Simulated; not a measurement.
## MnH2O2 (Pyrochroite): parallel and opposed starts

Aim: find out whether MnH2O2 (Pyrochroite) carries moments, and which collinear order costs least.

Program: an electronic-structure code. Level of theory: PBE with U = 4 eV on Mn d; plane-wave spin-polarised DFT, collinear, PAW, self-consistent single point; PAW set soft_1. Results are calculated unless marked as measured.

### Step 1. The structure

Symmetry: P-3m1, No. 164, trigonal system. The conventional cell has a = 3.250 Å, b = 3.250 Å, c = 4.480 Å, α = 90.00°, β = 90.00°, γ = 120.00°. Mn has 6 O at 2.13 Å nearest. H has 1 O at 0.99 Å nearest. Nearest to O lie 1 H at 0.99 Å and 3 Mn at 2.13 Å. Farther neighbours and most contacts between anions are not listed.

### Step 2. Start 1: ferro +

The density is converged from the given moments; the state reached depends on that start.

All moments start parallel, the simplest order.

The input, input.yaml:

```yaml
crystal:
  lattice:
    - [3.25, 0.0, 0.0]
    - [-1.625, 2.8145825623, 0.0]
    - [0.0, 0.0, 4.48]
  atoms:
    - { symbol: Mn, position: [0.0, 0.0, 0.0], spin: 4.5 }
    - { symbol: H, position: [0.3333333333, 0.6666666667, 0.446] }
    - { symbol: H, position: [0.6666666667, 0.3333333333, 0.554] }
    - { symbol: O, position: [0.3333333333, 0.6666666667, 0.226] }
    - { symbol: O, position: [0.6666666667, 0.3333333333, 0.774] }
magnetization:
  spin_polarized: true
kpoints:
  mp_grid: { grid: [8, 8, 8] }
hamiltonian:
  xc: pbe
  hubbard:
    sites: [{ species: Mn, l: d, u_eff: 4.0 }]
    projectors: ortho-atomic
  pseudopotentials: { kind: paw, paw: { folder: soft_1 } }
scf:
  occupations: { method: fermi_dirac, width: 0.05 }
checkpoint:
  write: ground.run
  compress: false
  write_wavefunctions: false
  write_every: 100000
```

Run with:

```sh
$ dft run input.yaml --threads 4 --pin off --max-ram 8192MiB --backend cpu --events-out ev --progress --plain --runs-dir out
```

Numbers of over 12 decimals in the logs are rounded to 6 here.

Output:

```text
Engine: dft, x86_64-unknown-linux-gnu
Pseudopotentials: kind: paw
Pseudopotential: Mn, paw, valence charge 15, recommended cutoff 420 eV (normal), soft_1/Mn.paw
Pseudopotential: H, paw, valence charge 1, recommended cutoff 420 eV (normal), soft_1/H.paw
Pseudopotential: O, paw, valence charge 6, recommended cutoff 420 eV (normal), soft_1/O.paw
Functional definition: PBE
  parameter kappa = 0.804
  parameter beta = 0.066725
  exchange = pbe_x(kappa = kappa, mu = beta*pi^2/3)
  correlation = pbe_c(beta = beta)
Crystal: 5 atoms, lattice volume = 40.980 Å³
Basis set: ecut = 420 eV, 795 PW (Γ)
Bands: 22, of which v1, the nominal top of the filled ones, is band 15 counted from 1 (14 counted from 0)
Symmetry: 12 space group operations
Space group: P-3m1 (ITA 164), of the structure as read, at distance tolerance 3.4e-5 Å
Magnetic group: BNS 164.85 (UNI 1315), of the structure as read, at distance tolerance 3.4e-5 Å
k-points: 65 of 512
Non-local potential: Mn, projectors of the file, l = 0: 3, l = 1: 2, l = 2: 3, l = 3: 1
Non-local potential: H, projectors of the file, l = 0: 2, l = 1: 1
Non-local potential: O, projectors of the file, l = 0: 2, l = 1: 2, l = 2: 1
PAW form: soft (Blöchl's): semilocal exchange-correlation on the pseudo side does not see the compensation charge
PAW one-centre angular grid: Mn, 590 points (default); XC on 64 Gauss nodes
PAW one-centre angular grid: H, 110 points (default); XC on 64 Gauss nodes
PAW one-centre angular grid: O, 110 points (default); XC on 64 Gauss nodes
Initial density: superposition of atomic densities (chi_scale 0.1, normalization cell, long waves kept (reshape's long-wave potential 0.10 eV rms))
Starting moments: Σ|m| = 4.5 μB on 1 of 5 sites
Initial wavefunctions: pseudopotential atomic-orbital guess
Functional: x = pbe(κ = 0.804, μ = 0.219515), c = pbe(β = 0.066725)
SCF iter   1: F=—  HF=-5069.944267 eV  |F-HF|=—  |Δ(HF+E_count)|=         —  Δρ=1.18e-1 (↑1.18e-1 ↓1.12e-1)  dr2=2.21e1  dr2_m=2.30e-1  M=4.851 μB ∫|m|=4.851 μB  β_m=1.00  ethr=3.10e-3  ⟨swp⟩=5.7  Hψ=11699  notcnv=0
preconditioner: auto → none  [metal: Δε(μ)=0.014 eV  Ē_g=14.588 eV  σ=0.050 eV  W_gap=0.07  n_scr=8 (ndim 8)  ℏωp=26.6 eV  f_vac=0.000  D(μ)=2.02/eV (n_scr^D=22)  sad-step TF]
SCF iter   2: F=—  HF=-5066.967321 eV  |F-HF|=—  |Δ(HF+E_count)|=    2.98e0  Δρ=8.35e-2 (↑8.35e-2 ↓3.16e-2)  dr2=5.96e0  dr2_m=6.01e-1  M=5.000 μB ∫|m|=5.000 μB  β_m=1.00  ethr=3.10e-3  ⟨swp⟩=3.0  Hψ=7022  notcnv=0  defer=200
SCF iter   3: F=—  HF=-5065.264840 eV  |F-HF|=—  |Δ(HF+E_count)|=    1.70e0  Δρ=2.78e-2 (↑2.78e-2 ↓1.67e-2)  dr2=8.87e-1  dr2_m=3.31e-2  M=5.000 μB ∫|m|=5.000 μB  β_m=1.00  ethr=3.10e-3  ⟨swp⟩=2.9  Hψ=6179  notcnv=0  defer=200
SCF iter   4: F=—  HF=-5065.079673 eV  |F-HF|=—  |Δ(HF+E_count)|=   1.85e-1  Δρ=1.51e-2 (↑1.51e-2 ↓1.01e-2)  dr2=1.32e-1  dr2_m=7.86e-3  M=5.000 μB ∫|m|=5.000 μB  β_m=1.00  ethr=3.06e-3  ⟨swp⟩=2.1  Hψ=4664  notcnv=0  defer=214
SCF iter   5: F=—  HF=-5065.132297 eV  |F-HF|=—  |Δ(HF+E_count)|=   5.26e-2  Δρ=5.72e-3 (↑3.72e-3 ↓5.72e-3)  dr2=2.11e-2  dr2_m=1.44e-3  M=5.000 μB ∫|m|=5.000 μB  β_m=0.30  ethr=4.56e-4  ⟨swp⟩=2.9  Hψ=5209  notcnv=0  defer=214
Mixer restart at iter 5: flushing history
spin-set hold released at iteration 5 (site moments contracting): the magnetisation degrees of freedom join the quasi-Newton model from the next iteration; the mixer history was flushed
SCF iter   6: F=—  HF=-5065.161384 eV  |F-HF|=—  |Δ(HF+E_count)|=   2.91e-2  Δρ=2.78e-3 (↑2.19e-3 ↓2.78e-3)  dr2=2.95e-3  dr2_m=8.45e-4  M=5.000 μB ∫|m|=5.000 μB  β_m=0.54  ethr=7.27e-5  ⟨swp⟩=2.3  Hψ=4617  notcnv=0  defer=213
SCF iter   7: F=—  HF=-5065.195226 eV  |F-HF|=—  |Δ(HF+E_count)|=   3.38e-2  Δρ=2.90e-3 (↑2.23e-3 ↓2.90e-3)  dr2=7.44e-3  dr2_m=2.83e-4  M=5.000 μB ∫|m|=5.000 μB  β_m=0.49  ethr=1.02e-5  ⟨swp⟩=2.0  Hψ=5239  notcnv=0  defer=213
SCF iter   8: F=—  HF=-5065.195100 eV  |F-HF|=—  |Δ(HF+E_count)|=   1.26e-4  Δρ=4.84e-4 (↑4.84e-4 ↓2.96e-4)  dr2=3.48e-5  dr2_m=4.80e-5  M=5.000 μB ∫|m|=5.000 μB  β_m=0.62  ethr=1.02e-5  ⟨swp⟩=2.2  Hψ=5019  notcnv=0  defer=213
SCF iter   9: F=—  HF=-5065.195113 eV  |F-HF|=—  |Δ(HF+E_count)|=   1.29e-5  Δρ=1.62e-4 (↑1.21e-4 ↓1.62e-4)  dr2=6.23e-6  dr2_m=6.81e-6  M=5.000 μB ∫|m|=5.000 μB  β_m=0.66  ethr=1.20e-7  ⟨swp⟩=2.1  Hψ=3907  notcnv=0  defer=213
SCF iter  10: F=—  HF=-5065.195116 eV  |F-HF|=—  |Δ(HF+E_count)|=   3.16e-6  Δρ=7.00e-5 (↑7.00e-5 ↓3.88e-5)  dr2=1.22e-6  dr2_m=8.98e-7  M=5.000 μB ∫|m|=5.000 μB  β_m=0.65  ethr=2.15e-8  ⟨swp⟩=2.0  Hψ=3902  notcnv=0  defer=213
SCF iter  11: F=—  HF=-5065.195116 eV  |F-HF|=—  |Δ(HF+E_count)|=   5.55e-8  Δρ=3.40e-5 (↑2.45e-5 ↓3.40e-5)  dr2=2.39e-7  dr2_m=2.56e-7  M=5.000 μB ∫|m|=5.000 μB  β_m=0.69  ethr=4.20e-9  ⟨swp⟩=2.0  Hψ=4531  notcnv=0  defer=213
SCF iter  12: F=-5065.195116 eV  HF=-5065.195116 eV  |F-HF|=1.03e-9  |Δ(HF+E_count)|=   4.53e-8  Δρ=9.43e-6 (↑7.20e-6 ↓9.43e-6)  dr2=1.20e-8  dr2_m=2.35e-8  M=5.000 μB ∫|m|=5.000 μB  ethr=3.45e-10  ⟨swp⟩=2.4  Hψ=5554  notcnv=0
SCF 1 converged in 12 iterations: F = -5065.195116 eV  dr2 = 1.20e-8
  greatest PAW one-centre occupation: 1.001 electrons in one spin orbital (limit 2), on the Mn atom at site 0 (counted from 0), in its partial waves of l = 1
SCF converged after 12 iterations
Magnetization: 5.0000 μB (17.0000 up, 12.0000 down)
Absolute magnetization: 5.0000 μB (∫|ρ↑−ρ↓|, with the PAW one-centre terms)
Spin contamination: 0.0048 ħ² per cell (⟨S²⟩ above its minimum at these occupations)
Per-site moments (μB) at R_I (Å): [(4.199343, 0.879501), (0.00438676, 0.406560), (0.00438676, 0.406560), (0.035649, 0.406560), (0.035649, 0.406560)]
Free energy (F): -5065.195116 eV
Harris-Foulkes:  -5065.195116 eV  (|F-HF|=1.03e-9)
Internal energy: -5065.195116 eV  (E = F + TS)
E sigma→0 (E₀):  -5065.195116 eV
Fermi energy:    8.663691 eV
--- Per-component energies (eV) ---
  E_band       = -365.915916
  E_kinetic    = 680.481585
  E_local      = -3551.666159  (includes V_loc(G=0)·N_el)
  E_nonlocal   = 578.627044
  E_hartree    = 1363.550507
  E_xc         = -267.644158
  E_vxc        = -341.855339  (∫ρ·V_xc dr)
  E_hubbard    = 0.530220  (on-site DFT+U / exact-exchange correction)
  E_vhub       = -9.418651  (the Hubbard potential's part of the band-sum identity)
  E_paw        = -1661.987377  (= ΣΔE_a)
  E_vpaw       = -449.177479  (= ΣTr[D̂ρ^β])
  E_aug_tail   = -0.000285  (compensation charges beyond the density's cutoff)
  E_ewald      = -2207.086494
  E_smearing   = -0.000000  (= −TS)
  E_closure    = -0.000000  (closes the sum)
  Σ components = -5065.195116   (vs F -5065.195116, Δ=0.00e0)
Occupation matrices written to <dir>
```

The job ended after 1.3 s (4 threads of Intel Xeon 6975P-C (Granite Rapids), shared host; peak memory 0.45 GiB).

Site moment by atom:

| atom | site moment (μB) |
| --- | --- |
| Mn1 | 4.20 |
| H2 | 0.00 |
| H3 | 0.00 |
| O4 | 0.04 |
| O5 | 0.04 |

The run ends ferromagnetic, with moments up to 4.20 μB.

### Step 3. Start 2: antiferro q=(0,1/2,1/2) +−

Wavevectors q are in fractions of the reciprocal vectors of the first cell as typed.

Now an order with opposed moments, at the same cutoff and smearing.

The shells start from the occupation matrices of the lowest run so far, in the hope that the orders share one orbital state.

This order needs a doubled cell of 10 atoms.

The input, input.yaml:

```yaml
crystal:
  lattice:
    - [3.25, 0.0, 0.0]
    - [-3.25, 5.6291651246, 0.0]
    - [-1.625, 2.8145825623, 4.48]
  atoms:
    - { symbol: Mn, position: [0.0, 0.0, 0.0], spin: 4.5 }
    - { symbol: Mn, position: [0.0, 0.5, 0.0], spin: -4.5 }
    - { symbol: H, position: [0.3333333333, 0.1103333333, 0.446] }
    - { symbol: H, position: [0.3333333333, 0.6103333333, 0.446] }
    - { symbol: H, position: [0.6666666667, 0.8896666666, 0.554] }
    - { symbol: H, position: [0.6666666667, 0.3896666666, 0.554] }
    - { symbol: O, position: [0.3333333333, 0.2203333334, 0.226] }
    - { symbol: O, position: [0.3333333333, 0.7203333333, 0.226] }
    - { symbol: O, position: [0.6666666667, 0.7796666666, 0.774] }
    - { symbol: O, position: [0.6666666667, 0.2796666666, 0.774] }
magnetization:
  spin_polarized: true
kpoints:
  mp_grid: { grid: [8, 4, 8] }
hamiltonian:
  xc: pbe
  hubbard:
    occupation_matrices:
      a0_more:
        matrix:
          - [0.9952, 0.0, 0.0, 0.0, 0.0]
          - [0.0, 0.996, 0.0, 0.0, -0.0027]
          - [0.0, 0.0, 0.996, -0.0027, 0.0]
          - [0.0, 0.0, -0.0027, 0.9945, 0.0]
          - [0.0, -0.0027, 0.0, 0.0, 0.9945]
      a0_less:
        matrix:
          - [0.0136, 0.0, 0.0, 0.0, 0.0]
          - [0.0, 0.0696, 0.0, 0.0, 0.0359]
          - [0.0, 0.0, 0.0696, 0.0359, 0.0]
          - [0.0, 0.0, 0.0359, 0.0551, 0.0]
          - [0.0, 0.0359, 0.0, 0.0, 0.0551]
    sites:
      - { site: 0, l: d, u_eff: 4.0, starting_ns: [{ spin: up, occupation_matrix: a0_more }, { spin: down, occupation_matrix: a0_less }] }
      - { site: 1, l: d, u_eff: 4.0, starting_ns: [{ spin: up, occupation_matrix: a0_less }, { spin: down, occupation_matrix: a0_more }] }
    projectors: ortho-atomic
  pseudopotentials: { kind: paw, paw: { folder: soft_1 } }
scf:
  occupations: { method: fermi_dirac, width: 0.05 }
  lower_state_search: "off"
checkpoint:
  write: ground.run
  compress: false
  write_wavefunctions: false
  write_every: 100000
```

Output:

```text
[...]
Crystal: 10 atoms, lattice volume = 81.961 Å³
Basis set: ecut = 420 eV, 1583 PW (Γ)
Bands: 44, of which v1, the nominal top of the filled ones, is band 29 counted from 1 (28 counted from 0)
Symmetry: 4 space group operations
[...]
k-points: 78 of 256
[...]
Starting moments: Σ|m| = 9 μB on 2 of 10 sites
Starting magnetic order: antiferromagnet; a translation exchanges its spin sublattices: spin-degenerate at every k-point
[...]
the translation (0, 0.5, 0) carries every atom to within crystal.symmetry.tolerance of an atom of its element with the starting moment reversed, but both spin channels are solved: the dense FFT box has an odd point count along it
SCF iter   1: F=—  HF=-10140.425562 eV  |F-HF|=—  |Δ(HF+E_count)|=         —  Δρ=1.18e-1 (↑1.18e-1 ↓1.18e-1)  dr2=4.83e1  dr2_m=1.48e-1  M=0.000 μB ∫|m|=8.543 μB  β_m=1.00  ethr=3.10e-3  ⟨swp⟩=5.8  Hψ=25781  notcnv=0  defer=13
[...]
spin=Collinear: Resta preconditioning applied to the charge; magnetization (m = ρ↑ − ρ↓) channel mixes plain (no charge-response kernel on spin).
SCF iter   2: F=—  HF=-10132.564170 eV  |F-HF|=—  |Δ(HF+E_count)|=    7.86e0  Δρ=6.15e-2 (↑6.15e-2 ↓6.15e-2)  dr2=7.61e0  dr2_m=1.60e0  M=0.000 μB ∫|m|=9.548 μB  β_m=1.00  ethr=3.10e-3  ⟨swp⟩=3.1  Hψ=15208  notcnv=0  defer=948
[...]
SCF iter  12: F=-10130.411909 eV  HF=-10130.411909 eV  |F-HF|=1.07e-7  |Δ(HF+E_count)|=   4.43e-7  Δρ=4.14e-6 (↑4.09e-6 ↓4.14e-6)  dr2=6.83e-8  dr2_m=1.04e-9  M=-0.000 μB ∫|m|=9.687 μB  ethr=1.72e-10  ⟨swp⟩=1.6  Hψ=20181  notcnv=0
SCF 1 converged in 12 iterations: F = -10130.411909 eV  dr2 = 6.83e-8
[...]
SCF converged after 12 iterations
Magnetization: -0.0000 μB (29.0000 up, 29.0000 down)
Absolute magnetization: 9.6888 μB (∫|ρ↑−ρ↓|, with the PAW one-centre terms)
[...]
Per-site moments (μB) at R_I (Å): [(4.190663, 0.879501), (-4.190652, 0.879501), (-0.00148058, 0.406560), (0.00148053, 0.406560), (-0.00148058, 0.406560), (0.00148053, 0.406560), (-0.012188, 0.406560), (0.012185, 0.406560), (-0.012188, 0.406560), (0.012185, 0.406560)]
Free energy (F): -10130.411909 eV
[...]
Internal energy: -10130.411909 eV  (E = F + TS)
E sigma→0 (E₀):  -10130.411909 eV
Fermi energy:    8.706041 eV
[...]
--- Specified on-site occupations, and those of the state reported ---
  electrons in the specified blocks: 10.4784 specified, 10.4834 found
  site 0 (l=d) ↓: largest change of an orbital's occupation 0.0029; electrons 0.2630 specified, 0.2675 found; spectral distance 0.0023
  site 1 (l=d) ↑: largest change of an orbital's occupation 0.0029; electrons 0.2630 specified, 0.2675 found; spectral distance 0.0023
[...]
Occupation matrices written to <dir>
```

It took 4.4 s on 4 threads; peak memory 0.8 GiB; 17 s of CPU time.

Site moment by atom:

```csv
atom,site moment (μB)
Mn1,4.19
Mn2,-4.19
H3,0.00
H4,0.00
H5,0.00
H6,0.00
O7,-0.01
O8,0.01
O9,-0.01
O10,0.01
```

The run ends antiferromagnetic, with moments up to 4.19 μB, 2.17 meV an atom below the first run in free energy.

### Step 4. Start 3: antiferro q=(0,0,1/2) +−

A self-consistent run from these starting moments shows which magnetic state they lead to.

The shells start from the occupation matrices of the lowest run so far, in the hope that the orders share one orbital state.

The cell is doubled to 10 atoms to hold this order.

This run holds the same structure in another cell (b 6.500 → 3.250 Å, c 5.535 → 8.960 Å, α 54.0 → 90.0°, β 107.1 → 90.0°).

The input, input.yaml:

```yaml
crystal:
  lattice:
    - [3.25, 0.0, 0.0]
    - [-1.625, 2.8145825623, 0.0]
    - [0.0, 0.0, 8.96]
  atoms:
    - { symbol: Mn, position: [0.0, 0.0, 0.0], spin: 4.5 }
    - { symbol: Mn, position: [0.0, 0.0, 0.5], spin: -4.5 }
    - { symbol: H, position: [0.3333333333, 0.6666666667, 0.223] }
    - { symbol: H, position: [0.3333333333, 0.6666666667, 0.723] }
    - { symbol: H, position: [0.6666666667, 0.3333333333, 0.277] }
    - { symbol: H, position: [0.6666666667, 0.3333333333, 0.777] }
    - { symbol: O, position: [0.3333333333, 0.6666666667, 0.113] }
    - { symbol: O, position: [0.3333333333, 0.6666666667, 0.613] }
    - { symbol: O, position: [0.6666666667, 0.3333333333, 0.387] }
    - { symbol: O, position: [0.6666666667, 0.3333333333, 0.887] }
magnetization:
  spin_polarized: true
kpoints:
  mp_grid: { grid: [8, 8, 4] }
hamiltonian:
  xc: pbe
  hubbard:
    occupation_matrices:
      a0_more:
        matrix:
          - [0.9948, 0.0, 0.0004, 0.0, 0.0]
          - [0.0, 0.9949, 0.0, 0.0, -0.0024]
          - [0.0004, 0.0, 0.9957, -0.0026, 0.0]
          - [0.0, 0.0, -0.0026, 0.9943, 0.0]
          - [0.0, -0.0024, 0.0, 0.0, 0.9944]
      a0_less:
        matrix:
          - [0.0144, 0.0, -0.0008, -0.0001, 0.0]
          - [0.0, 0.0725, 0.0, 0.0, 0.0354]
          - [-0.0008, 0.0, 0.0699, 0.0358, 0.0]
          - [-0.0001, 0.0, 0.0358, 0.0556, 0.0]
          - [0.0, 0.0354, 0.0, 0.0, 0.0552]
    sites:
      - { site: 0, l: d, u_eff: 4.0, starting_ns: [{ spin: up, occupation_matrix: a0_more }, { spin: down, occupation_matrix: a0_less }] }
      - { site: 1, l: d, u_eff: 4.0, starting_ns: [{ spin: up, occupation_matrix: a0_less }, { spin: down, occupation_matrix: a0_more }] }
    projectors: ortho-atomic
  pseudopotentials: { kind: paw, paw: { folder: soft_1 } }
scf:
  occupations: { method: fermi_dirac, width: 0.05 }
  lower_state_search: "off"
checkpoint:
  write: ground.run
  compress: false
  write_wavefunctions: false
  write_every: 100000
```

Output:

```text
[...]
Free energy (F): -10130.394973 eV
[...]
Internal energy: -10130.394973 eV  (E = F + TS)
E sigma→0 (E₀):  -10130.394973 eV
Fermi energy:    8.750931 eV
[...]
--- Specified on-site occupations, and those of the state reported ---
  electrons in the specified blocks: 10.4834 specified, 10.4797 found
[...]
Occupation matrices written to <dir>
[key lines of the parts left out:]
SCF converged after 12 iterations
Magnetization: 0.0000 μB (29.0000 up, 29.0000 down)
```

Wall time 2.4 s (4 threads); peak memory 0.74 GiB; 8.8 s of CPU time.

Site moment by atom:

```
atom  site moment (μB)
 Mn1              4.20
 Mn2             -4.20
  H3              0.00
  H4              0.00
  H5              0.00
  H6              0.00
  O7              0.03
  O8             -0.03
  O9             -0.03
 O10              0.03
```

The run ends antiferromagnetic, with moments up to 4.20 μB, 0.474 meV an atom below the first run in free energy.

### Step 5. Start 4: antiferro q=(0,1/2,0) +−

The shells start from the occupation matrices of the lowest run so far, in the hope that the orders share one orbital state.

This order needs a doubled cell of 10 atoms.

This run holds the same structure in another cell (b 3.250 → 6.500 Å, c 8.960 → 4.480 Å).

input.yaml, the sections that differ from step 4:

```yaml
crystal:
  lattice:
    - [3.25, 0.0, 0.0]
    - [-3.25, 5.6291651246, 0.0]
    - [0.0, 0.0, 4.48]
  atoms:
    - { symbol: Mn, position: [0.0, 0.0, 0.0], spin: 4.5 }
    - { symbol: Mn, position: [0.0, 0.5, 0.0], spin: -4.5 }
    - { symbol: H, position: [0.3333333333, 0.3333333334, 0.446] }
    - { symbol: H, position: [0.3333333333, 0.8333333333, 0.446] }
    - { symbol: H, position: [0.6666666667, 0.1666666666, 0.554] }
    - { symbol: H, position: [0.6666666667, 0.6666666666, 0.554] }
    - { symbol: O, position: [0.3333333333, 0.3333333334, 0.226] }
    - { symbol: O, position: [0.3333333333, 0.8333333333, 0.226] }
    - { symbol: O, position: [0.6666666667, 0.1666666666, 0.774] }
    - { symbol: O, position: [0.6666666667, 0.6666666666, 0.774] }
kpoints:
  mp_grid: { grid: [8, 4, 8] }
# magnetization, hamiltonian, scf, checkpoint: as in step 4
```

Output:

```text
[...]
Crystal: 10 atoms, lattice volume = 81.961 Å³
Basis set: ecut = 420 eV, 1607 PW (Γ)
Bands: 44, of which v1, the nominal top of the filled ones, is band 29 counted from 1 (28 counted from 0)
Symmetry: 4 space group operations
[...]
k-points: 86 of 256
[...]
Starting moments: Σ|m| = 9 μB on 2 of 10 sites
[...]
Free energy (F): -10130.412676 eV
[...]
Internal energy: -10130.412676 eV  (E = F + TS)
E sigma→0 (E₀):  -10130.412676 eV
Fermi energy:    8.679226 eV
[...]
--- Specified on-site occupations, and those of the state reported ---
  electrons in the specified blocks: 10.4834 specified, 10.4836 found
[...]
Occupation matrices written to <dir>
[key lines of the parts left out:]
SCF converged after 13 iterations
Magnetization: 0.0000 μB (29.0000 up, 29.0000 down)
```

Elapsed: 5.9 s, on 4 threads; peak memory 0.81 GiB.

The run ends antiferromagnetic, with moments up to 4.19 μB, 2.24 meV an atom below the first run in free energy.

(Part 1 of 2 ends here.)

[Logs and program files are shortened in this print: banners, set-up blocks, solver, clock and traceback lines can be left out without a mark of their own.]

[Logs are printed without paths, hosts, clocks, repeated set-up lines and the standing remarks that a program may print on its own settings, such as how far it seeks lower states.]

[Hosts, paths, dates, database ids (printed as entryN), source tags and the programs' standing remarks are cut or masked in the printed files.]

[Where a cell is said to come from a database of computed structures, the database is the Materials Project.]
